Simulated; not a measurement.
# Levels of theory for the phonons of SnTe (Fm-3m), part 2 of 3

Wanted: the same phonon run on SnTe (Fm-3m) at several levels of theory.

DFT PBEsol, scalar-relativistic, plane waves, PAW; PAW set soft_1 (the session's first sound run).

So far. Step 3 (Tight relaxation): The forces vanish by symmetry and the pressure is -0.001 GPa, within the tolerances set. The cell now holds 31.09 Å³/atom.

The database entry behind the starting cell differs from later determinations by our own check (about 0.3 % short), so it need not match the best structure at ambient conditions.

## 4. Phonons at this level, cutoff 420 eV, spin none

Phonons at the base level, against which the other rungs are read.

The input, input.yaml:

```yaml
crystal:
  lattice:
    - [0.0, 3.1443096696, 3.1443096696]
    - [3.1443096696, 0.0, 3.1443096696]
    - [3.1443096696, 3.1443096696, 0.0]
  atoms:
    - { symbol: Sn, position: [0.0, 0.0, 0.0] }
    - { symbol: Te, position: [0.5, 0.5, 0.5] }
kpoints:
  mp_grid: { grid: [8, 8, 8] }
hamiltonian:
  xc: pbesol
  pseudopotentials: { kind: paw, paw: { folder: soft_1 }, xc_functional: pbe }
scf:
  occupations: { method: gaussian, width: 0.01 }
output:
  eigenvalues: true
phonons:
  method: dfpt
```

Command:

```
> dft run input.yaml --threads 8 --pin off --max-ram 16384MiB --backend cpu --events-out ev --progress --plain --runs-dir out
```

Numbers of over 12 decimals in the logs are rounded to 6 here.

The program printed:

```text
[...]
Crystal: 2 atoms, lattice volume = 62.174 Å³
Basis set: ecut = 420 eV, 1243 PW (Γ), exchange–correlation on 60×60×60 points (8 copies of the dense FFT grid, shifted against one another)
Bands: 19, of which v1, the nominal top of the filled ones, is band 15 counted from 1 (14 counted from 0)
Symmetry: 48 space group operations
k-points: 59 of 512 (irreducible under 8 space group operations, time reversal used)
[...]
SCF iter   1: F=—  HF=-12852.012283 eV  |F-HF|=—  |Δ(HF+E_count)|=         —  Δρ=1.06e-2  dr2=6.99e-2  ethr=3.10e-3  ⟨swp⟩=7.7  Hψ=6580  notcnv=0
[...]
SCF iter   8: F=-12852.006531 eV  HF=-12852.006531 eV  |F-HF|=1.82e-12  |Δ(HF+E_count)|=  3.26e-10  Δρ=1.36e-7  dr2=7.17e-12  ethr=1.00e-12  ⟨swp⟩=5.6  Hψ=6578  notcnv=0
SCF 1 converged in 8 iterations: F = -12852.006531 eV  dr2 = 7.17e-12
[...]
DFPT response loops at Γ: preconditioner auto → Resta (q_TF=auto, 2.416 Å⁻¹)  ε∞=19.4 (no band partly filled); β = 1.00, the filter's whole step (`scf.mixing.beta` (0.50) is not read by the response loops at its default; to damp them type it under 1.00, their step now; it binds the ground state too); Broyden in place of MSR1
SCF converged after 8 iterations
Free energy (F): -12852.006531 eV
[...]
Internal energy: -12852.006531 eV  (E = F + TS)
E sigma→0 (E₀):  -12852.006531 eV
Fermi energy:    9.668481 eV
[...]
--- Band table (eV; the first three rows and the last of 59) ---
  k-point 0: bands = [... 11 lower, 4.9471, 7.4950, 7.4950, 7.4950, 12.9900, 12.9900, 12.9900, 14.3719]
  k-point 1: bands = [... 11 lower, 4.2302, 7.5175, 7.5175, 7.9942, 12.3073, 12.3073, 12.3274, 14.2834]
  k-point 2: bands = [... 11 lower, 2.9383, 7.6002, 7.6002, 8.6810, 11.2010, 11.2010, 11.2522, 14.7010]
  k-point 58: bands = [... 11 lower, 2.2346, 4.7619, 4.7619, 8.8296, 10.4683, 14.2245, 14.2245, 15.7147]
--- Phonons (Γ-DFPT): 2 representative perturbations + reference, on 59 of 512 k-points (Σ response iterations 6) ---
  k mesh reduced under 8 symmetry operations, with k and −k counted as one. Each operation leaves every solved perturbation unchanged. A smaller set is not used because it would not reduce the number of displacements times k-points to solve
  ASR residual: 1.386e-4 → 0.000e0 eV/Å²; symmetrization residual: 6.476e-6 eV/Å²
  ASR residual per site (eV/Å²): 3.43e-5 1.39e-4
  Γ frequencies (cm⁻¹): -22.38 -22.38 -22.38 0.00 0.00 0.00
  non-analytic LO–TO correction: not included (Born effective charges unavailable; polar crystals: no LO–TO splitting at Γ)
```

Run time: 3.3 s. Hardware: 8 threads of Arm Neoverse V2, shared host; peak memory 0.53 GiB.

Reading the cycles: dr2 is the Hartree energy of the density residual (eV), the measure of convergence; HF is the Harris–Foulkes estimate of the energy, which meets the free energy F at convergence.

This step gave:

- sum-rule residual before enforcement: 1.39e-4 eV/Å²
- point group: m-3m
- highest optical mode at the zone centre (no LO-TO term): -22.38 cm⁻¹
- lowest optical zone-centre mode: -22.38 cm⁻¹

Without the LO-TO term. Patterns of degenerate modes are one choice out of their space. The modes at Γ (shares of kinetic energy by element, %) (negative means imaginary):

```
mode  frequency (cm⁻¹)  symmetry  Sn %  Te %
   1             -22.4       T1u    52    48
   2             -22.4       T1u    52    48
   3             -22.4       T1u    52    48
   4               0.0  acoustic    48    52
   5               0.0  acoustic    48    52
   6               0.0  acoustic    48    52
```

Displacements in mode 1 (-22.4 cm⁻¹), the largest set to 1:
```
Sn1  0.00  0.79  1.00
Te2  0.00 -0.73 -0.93
```

Acoustic zeros apart, the lowest mode solved is imaginary, 22.4i cm⁻¹, so the energy falls along it.

## 5. Relaxation at the next level, cutoff 420 eV, spin none

LDA is the simplest rung. It overbinds, so a smaller cell is to be expected. The cell is relaxed at this level first, starting from the base cell; the level goes from PBEsol, PAW; PAW set soft_1 to LDA, PAW; PAW set soft_1.

This step: DFT LDA, scalar-relativistic, plane waves, PAW; PAW set soft_1.

input.yaml, the sections that differ from step 4:

```yaml
hamiltonian:
  xc: lda
  pseudopotentials: { kind: paw, paw: { folder: soft_1 }, xc_functional: pbe }
output:
  forces: true
  stress: true
  eigenvalues: true
relax:
  adjacent_minimum: "off"
  f_tol: 0.001
  max_steps: 60
  cell: { stress_tol: 0.01 }
# crystal, kpoints, scf: as in step 4
# phonons: removed
```

The program printed:

```text
[...]
Crystal: 2 atoms, lattice volume = 62.174 Å³
Basis set: ecut = 420 eV, 1243 PW (Γ)
Bands: 19, of which v1, the nominal top of the filled ones, is band 15 counted from 1 (14 counted from 0)
Symmetry: 48 space group operations
[...]
k-points: 29 of 512
[...]
k-point 28: bands = [... 11 lower, 2.2888, 4.8459, 4.8459, 9.0314, 10.6499, 14.4845, 14.4845, 15.9941]
--- Relaxed structure (4 steps of the walk, 4 accepted, 1 SCFs on fresh bases) ---
[...]
cell:  # Å, volume = 60.6323 Å³
    - [0, 3.118109, 3.118109]
    - [3.118109, 0, 3.118109]
    - [3.118109, 3.118109, 0]
  atoms:
    - { symbol: Sn, position: [0, 0, 0] }
    - { symbol: Te, position: [0.5, 0.5, 0.5] }
[key lines of the parts left out:]
SCF converged after 9 iterations
Free energy (F): -12707.409040 eV
Fermi energy:    9.871190 eV
P = ⅓ Tr σ = -0.0018 GPa (-0.018 kbar)
```

Wall time 2.4 s (8 threads); peak memory 0.36 GiB.

Step by step:

```
step  energy less that of the first step (eV)  largest force component (eV/Å)  pressure (GPa)  volume (Å³)
   1                                   0.0000                          0.0000           -1.21        62.17
   2                                  -0.0053                          0.0000            0.54        60.00
   3                                  -0.0062                          0.0000           -0.02        60.66
   4                                  -0.0062                          0.0000            0.00        60.63
  5*                                  -0.0060                          0.0000            0.00        60.63
```

Relaxation steps marked * repeat the geometry before them on a plane-wave basis chosen anew for their cell, so energy and pressure can jump there.

The run keeps the 48 symmetry operations that it works with, so distortions that break them were not tested.

```
conventional cell, symmetrised  before  after  change
                         a (Å)   6.289  6.236  -0.8 %
                         b (Å)   6.289  6.236  -0.8 %
                         c (Å)   6.289  6.236  -0.8 %
              volume (Å³/atom)   31.09  30.32  -2.5 %
```

Final coordinates:

```xyz
2
Lattice="0.0000 3.1181 3.1181 3.1181 0.0000 3.1181 3.1181 3.1181 0.0000" Properties=species:S:1:pos:R:3 pbc="T T T"
Sn    0.0000    0.0000    0.0000
Te    3.1181    3.1181    3.1181
```

Numbers from this step:

| Property | Result |
| --- | --- |
| pressure | -0.001773 GPa |
| gap on the k-mesh | 0.1973 eV |
| volume per atom | 30.32 Å³ |
| direct gap on mesh | 0.1973 eV |

The volume is 30.32 Å³/atom, -2.5 % against the base level.

The cell shrank by 2.5 % in volume.

## 6. Phonons at this level, cutoff 420 eV, spin none (run 2)

Phonons at this level's own cell.

input.yaml, the sections that differ from step 5:

```yaml
crystal:
  lattice:
    - [0.0, 3.1181093723, 3.1181093723]
    - [3.1181093723, 0.0, 3.1181093723]
    - [3.1181093723, 3.1181093723, 0.0]
  atoms:
    - { symbol: Sn, position: [0.0, 0.0, 0.0] }
    - { symbol: Te, position: [0.5, 0.5, 0.5] }
output:
  eigenvalues: true
phonons:
  method: dfpt
# kpoints, hamiltonian, scf: as in step 5
# relax: removed
```

The program printed:

```text
[...]
Crystal: 2 atoms, lattice volume = 60.632 Å³
Basis set: ecut = 420 eV, 1243 PW (Γ), exchange–correlation on 60×60×60 points (8 copies of the dense FFT grid, shifted against one another)
Bands: 19, of which v1, the nominal top of the filled ones, is band 15 counted from 1 (14 counted from 0)
Symmetry: 48 space group operations
k-points: 59 of 512 (irreducible under 8 space group operations, time reversal used)
[...]
k-point 1: bands = [... 11 lower, 4.3701, 7.6703, 7.6703, 8.1711, 12.5152, 12.5152, 12.5415, 14.5259]
  k-point 2: bands = [... 11 lower, 3.0317, 7.7590, 7.7590, 8.8785, 11.3920, 11.3920, 11.4622, 14.9501]
  k-point 58: bands = [... 11 lower, 2.2888, 4.8459, 4.8459, 9.0314, 10.6499, 14.4845, 14.4845, 15.9941]
[...]
ASR residual: 8.637e-5 → 0.000e0 eV/Å²; symmetrization residual: 2.215e-5 eV/Å²
  ASR residual per site (eV/Å²): 8.64e-5 3.35e-5
  Γ frequencies (cm⁻¹): -19.16 -19.16 -19.16 0.00 0.00 0.00
[...]
[key lines of the parts left out:]
SCF converged after 8 iterations
Free energy (F): -12707.409041 eV
Fermi energy:    9.871190 eV
```

Wall time 3.2 s (8 threads); peak memory 0.5 GiB.

The highest optical mode at the zone centre (no LO-TO term) is -19.2 cm⁻¹, +3.2 cm⁻¹ against the base run, at a volume -2.5 % from the base.

## 7. Relaxation at the next level, cutoff 420 eV, spin none (run 2)

PBE is the common GGA; it tends to give cells a little large. The cell is relaxed at this level first, starting from the base cell; the level goes from PBEsol, PAW; PAW set soft_1 to PBE, PAW; PAW set soft_1.

This step: DFT PBE, scalar-relativistic, plane waves, PAW; PAW set soft_1.

The input, input.yaml:

```yaml
crystal:
  lattice:
    - [0.0, 3.1443096696, 3.1443096696]
    - [3.1443096696, 0.0, 3.1443096696]
    - [3.1443096696, 3.1443096696, 0.0]
  atoms:
    - { symbol: Sn, position: [0.0, 0.0, 0.0] }
    - { symbol: Te, position: [0.5, 0.5, 0.5] }
kpoints:
  mp_grid: { grid: [8, 8, 8] }
hamiltonian:
  xc: pbe
  pseudopotentials: { kind: paw, paw: { folder: soft_1 } }
scf:
  occupations: { method: gaussian, width: 0.01 }
output:
  forces: true
  stress: true
  eigenvalues: true
relax:
  adjacent_minimum: "off"
  f_tol: 0.001
  max_steps: 60
  cell: { stress_tol: 0.01 }
```

The program printed:

```text
[...]
Crystal: 2 atoms, lattice volume = 62.174 Å³
Basis set: ecut = 420 eV, 1243 PW (Γ), exchange–correlation on 60×60×60 points (8 copies of the dense FFT grid, shifted against one another)
Bands: 19, of which v1, the nominal top of the filled ones, is band 15 counted from 1 (14 counted from 0)
Symmetry: 48 space group operations
[...]
k-points: 29 of 512
[...]
k-point 28: bands = [... 11 lower, 1.7200, 4.4227, 4.4227, 8.1075, 9.7765, 13.5174, 13.5174, 14.8007]
--- Relaxed structure (4 steps of the walk, 4 accepted, 1 SCFs on fresh bases) ---
[...]
cell:  # Å, volume = 65.9337 Å³
    - [0, 3.206460, 3.206460]
    - [3.206460, 0, 3.206460]
    - [3.206460, 3.206460, 0]
  atoms:
    - { symbol: Sn, position: [0, 0, 0] }
    - { symbol: Te, position: [0.5, 0.5, 0.5] }
[key lines of the parts left out:]
SCF converged after 6 iterations
Free energy (F): -13004.918401 eV
Fermi energy:    8.944694 eV
P = ⅓ Tr σ = -0.0009 GPa (-0.009 kbar)
```

Elapsed: 2.3 s, on 8 threads; peak memory 0.38 GiB; 13 s of CPU time.

Relaxation path:

```
step  energy less that of the first step (eV)  largest force component (eV/Å)  pressure (GPa)  volume (Å³)
   1                                   0.0000                          0.0000            2.61        62.17
   2                                  -0.0260                          0.0000           -0.64        67.02
   3                                  -0.0282                          0.0000           -0.04        66.01
   4                                  -0.0283                          0.0000            0.00        65.93
  5*                                  -0.0286                          0.0000            0.00        65.93
```

Relaxation steps marked * repeat the geometry before them on a plane-wave basis chosen anew for their cell, so energy and pressure can jump there.

The run keeps the 48 symmetry operations that it works with, so distortions that break them were not tested.

```
conventional cell, symmetrised  before  after  change
                         a (Å)   6.289  6.413  +2.0 %
                         b (Å)   6.289  6.413  +2.0 %
                         c (Å)   6.289  6.413  +2.0 %
              volume (Å³/atom)   31.09  32.97  +6.0 %
```

The relaxed structure:

```xyz
2
Lattice="0.0000 3.2065 3.2065 3.2065 0.0000 3.2065 3.2065 3.2065 0.0000" Properties=species:S:1:pos:R:3 pbc="T T T"
Sn    0.0000    0.0000    0.0000
Te    3.2065    3.2065    3.2065
```

The volume is 32.97 Å³/atom, +6.0 % against the base level.

The cell grew by 6.0 % in volume.

## 8. Phonons at this level, cutoff 420 eV, spin none (run 3)

Phonons at this level's own cell.

input.yaml, the sections that differ from step 7:

```yaml
crystal:
  lattice:
    - [0.0, 3.2064602627, 3.2064602627]
    - [3.2064602627, 0.0, 3.2064602627]
    - [3.2064602627, 3.2064602627, 0.0]
  atoms:
    - { symbol: Sn, position: [0.0, 0.0, 0.0] }
    - { symbol: Te, position: [0.5, 0.5, 0.5] }
output:
  eigenvalues: true
phonons:
  method: dfpt
# kpoints, hamiltonian, scf: as in step 7
# relax: removed
```

The program printed:

```text
[...]
Crystal: 2 atoms, lattice volume = 65.934 Å³
Basis set: ecut = 420 eV, 1243 PW (Γ), exchange–correlation on 64×64×64 points (8 copies of the dense FFT grid, shifted against one another)
Bands: 19, of which v1, the nominal top of the filled ones, is band 15 counted from 1 (14 counted from 0)
Symmetry: 48 space group operations
k-points: 59 of 512 (irreducible under 8 space group operations, time reversal used)
[...]
k-point 1: bands = [... 11 lower, 3.4641, 6.9474, 6.9474, 7.3196, 11.5439, 11.5439, 11.5519, 13.7288]
  k-point 2: bands = [... 11 lower, 2.3434, 7.0287, 7.0287, 7.9356, 10.5120, 10.5120, 10.5173, 14.1194]
  k-point 58: bands = [... 11 lower, 1.7200, 4.4227, 4.4227, 8.1075, 9.7765, 13.5174, 13.5174, 14.8007]
[...]
ASR residual: 2.299e-5 → 0.000e0 eV/Å²; symmetrization residual: 4.626e-5 eV/Å²
  ASR residual per site (eV/Å²): 1.89e-5 2.30e-5
  Γ frequencies (cm⁻¹): -67.55 -67.55 -67.55 0.00 0.00 0.00
[...]
[key lines of the parts left out:]
SCF converged after 8 iterations
Free energy (F): -13004.918401 eV
Fermi energy:    8.944694 eV
```

Elapsed: 3.5 s, on 8 threads; peak memory 0.55 GiB; 22 s of CPU time.

Without the LO-TO term. Patterns of degenerate modes are one choice out of their space. The modes at Γ (shares of kinetic energy by element, %) (negative means imaginary):

```
mode  frequency (cm⁻¹)  symmetry  Sn %  Te %
   1             -67.5       T1u    52    48
   2             -67.5       T1u    52    48
   3             -67.5       T1u    52    48
   4               0.0  acoustic    48    52
   5               0.0  acoustic    48    52
   6               0.0  acoustic    48    52
```

The highest optical mode at the zone centre (no LO-TO term) is -67.5 cm⁻¹, -45.2 cm⁻¹ against the base run, at a volume +6.0 % from the base.

## 9. Relaxation at the next level, cutoff 500 eV, spin none

The meta-GGA r2SCAN uses the kinetic energy density and often gives cells nearer experiment than a GGA. The cell is relaxed at this level first, starting from the base cell; the level goes from PBEsol, PAW; PAW set soft_1 to r2SCAN, PAW; PAW set soft_1, with a cutoff of 500 eV.

This step: DFT r2SCAN, scalar-relativistic, plane waves, PAW; PAW set soft_1.

The input, input.yaml:

```yaml
crystal:
  lattice:
    - [0.0, 3.1443096696, 3.1443096696]
    - [3.1443096696, 0.0, 3.1443096696]
    - [3.1443096696, 3.1443096696, 0.0]
  atoms:
    - { symbol: Sn, position: [0.0, 0.0, 0.0] }
    - { symbol: Te, position: [0.5, 0.5, 0.5] }
kpoints:
  mp_grid: { grid: [8, 8, 8] }
hamiltonian:
  xc: r2scan
  pseudopotentials: { kind: paw, paw: { folder: soft_1 } }
scf:
  occupations: { method: gaussian, width: 0.01 }
output:
  forces: true
  stress: true
  eigenvalues: true
relax:
  adjacent_minimum: "off"
  f_tol: 0.001
  max_steps: 60
  cell: { stress_tol: 0.01 }
```

The program printed:

```text
[...]
Crystal: 2 atoms, lattice volume = 62.174 Å³
Basis set: ecut = 500 eV, 1591 PW (Γ), exchange–correlation on 144×144×144 points (64 copies of the dense FFT grid, shifted against one another)
Bands: 19, of which v1, the nominal top of the filled ones, is band 15 counted from 1 (14 counted from 0)
Symmetry: 48 space group operations
[...]
k-points: 29 of 512
[...]
k-point 28: bands = [... 11 lower, 1.5932, 4.2484, 4.2484, 8.2120, 10.0807, 14.0549, 14.0549, 15.4179]
--- Relaxed structure (4 steps of the walk, 4 accepted, 1 SCFs on fresh bases) ---
[...]
cell:  # Å, volume = 64.7883 Å³
    - [0, 3.187783, 3.187783]
    - [3.187783, 0, 3.187783]
    - [3.187783, 3.187783, 0]
  atoms:
    - { symbol: Sn, position: [0, 0, 0] }
    - { symbol: Te, position: [0.5, 0.5, 0.5] }
[key lines of the parts left out:]
SCF converged after 6 iterations
Free energy (F): -13034.130109 eV
Fermi energy:    9.306686 eV
P = ⅓ Tr σ = 0.0042 GPa (0.042 kbar)
```

It took 5.3 s on 8 threads; peak memory 0.58 GiB.

Step by step:

```
step  energy less that of the first step (eV)  largest force component (eV/Å)  pressure (GPa)  volume (Å³)
   1                                   0.0000                          0.0000            1.98        62.17
   2                                  -0.0134                          0.0000           -0.68        65.82
   3                                  -0.0156                          0.0000           -0.04        64.85
   4                                  -0.0157                          0.0000            0.00        64.79
  5*                                  -0.0158                          0.0000            0.00        64.79
```

Relaxation steps marked * repeat the geometry before them on a plane-wave basis chosen anew for their cell, so energy and pressure can jump there.

The run keeps the 48 symmetry operations that it works with, so distortions that break them were not tested.

```
conventional cell, symmetrised  before  after  change
                         a (Å)   6.289  6.376  +1.4 %
                         b (Å)   6.289  6.376  +1.4 %
                         c (Å)   6.289  6.376  +1.4 %
              volume (Å³/atom)   31.09  32.39  +4.2 %
```

The relaxed structure:

```cif
data_structure
_symmetry_space_group_name_H-M 'P 1'
_symmetry_Int_Tables_number 1
_cell_length_a 4.5082
_cell_length_b 4.5082
_cell_length_c 4.5082
_cell_angle_alpha 60.000
_cell_angle_beta 60.000
_cell_angle_gamma 60.000
_cell_volume 64.79
loop_
_atom_site_label
_atom_site_type_symbol
_atom_site_fract_x
_atom_site_fract_y
_atom_site_fract_z
_atom_site_occupancy
Sn1 Sn 0.00000 0.00000 0.00000 1
Te2 Te 0.50000 0.50000 0.50000 1
```

The volume is 32.39 Å³/atom, +4.2 % against the base level.

The cell grew by 4.2 % in volume.

## 10. Phonons at this level, cutoff 500 eV, spin none

Phonons at this level's own cell.

input.yaml, the sections that differ from step 9:

```yaml
crystal:
  lattice:
    - [0.0, 3.1877830939, 3.1877830939]
    - [3.1877830939, 0.0, 3.1877830939]
    - [3.1877830939, 3.1877830939, 0.0]
  atoms:
    - { symbol: Sn, position: [0.0, 0.0, 0.0] }
    - { symbol: Te, position: [0.5, 0.5, 0.5] }
output:
  eigenvalues: true
phonons:
  method: dfpt
# kpoints, hamiltonian, scf: as in step 9
# relax: removed
```

The program printed:

```text
[...]
Crystal: 2 atoms, lattice volume = 64.788 Å³
Basis set: ecut = 500 eV, 1639 PW (Γ), exchange–correlation on 180×180×180 points (125 copies of the dense FFT grid, shifted against one another)
Bands: 19, of which v1, the nominal top of the filled ones, is band 15 counted from 1 (14 counted from 0)
Symmetry: 48 space group operations
k-points: 59 of 512 (irreducible under 8 space group operations, time reversal used)
[...]
k-point 1: bands = [... 11 lower, 3.6156, 6.8767, 6.8767, 7.3981, 11.9120, 11.9120, 11.9849, 14.2316]
  k-point 2: bands = [... 11 lower, 2.3038, 6.9703, 6.9703, 8.1718, 10.7956, 10.7956, 10.9355, 14.6565]
  k-point 58: bands = [... 11 lower, 1.5932, 4.2484, 4.2484, 8.2120, 10.0807, 14.0549, 14.0549, 15.4179]
[...]
ASR residual: 1.672e-4 → 0.000e0 eV/Å²; symmetrization residual: 6.474e-5 eV/Å²
  ASR residual per site (eV/Å²): 1.34e-4 1.67e-4
  Γ frequencies (cm⁻¹): -62.56 -62.56 -62.56 0.00 0.00 0.00
[...]
[key lines of the parts left out:]
SCF converged after 9 iterations
Free energy (F): -13034.130109 eV
Fermi energy:    9.306686 eV
```

It took 13 s on 8 threads; peak memory 1.7 GiB; 94 s of CPU time.

The highest optical mode at the zone centre (no LO-TO term) is -62.6 cm⁻¹, -40.2 cm⁻¹ against the base run, at a volume +4.2 % from the base.

(Continued in part 3 of 3.)

[Logs are printed without paths, hosts, clocks, repeated set-up lines and the standing remarks that a program may print on its own settings, such as how far it seeks lower states.]

[Hosts, paths, dates, database ids (printed as entryN), source tags and the programs' standing remarks are cut or masked in the printed files.]
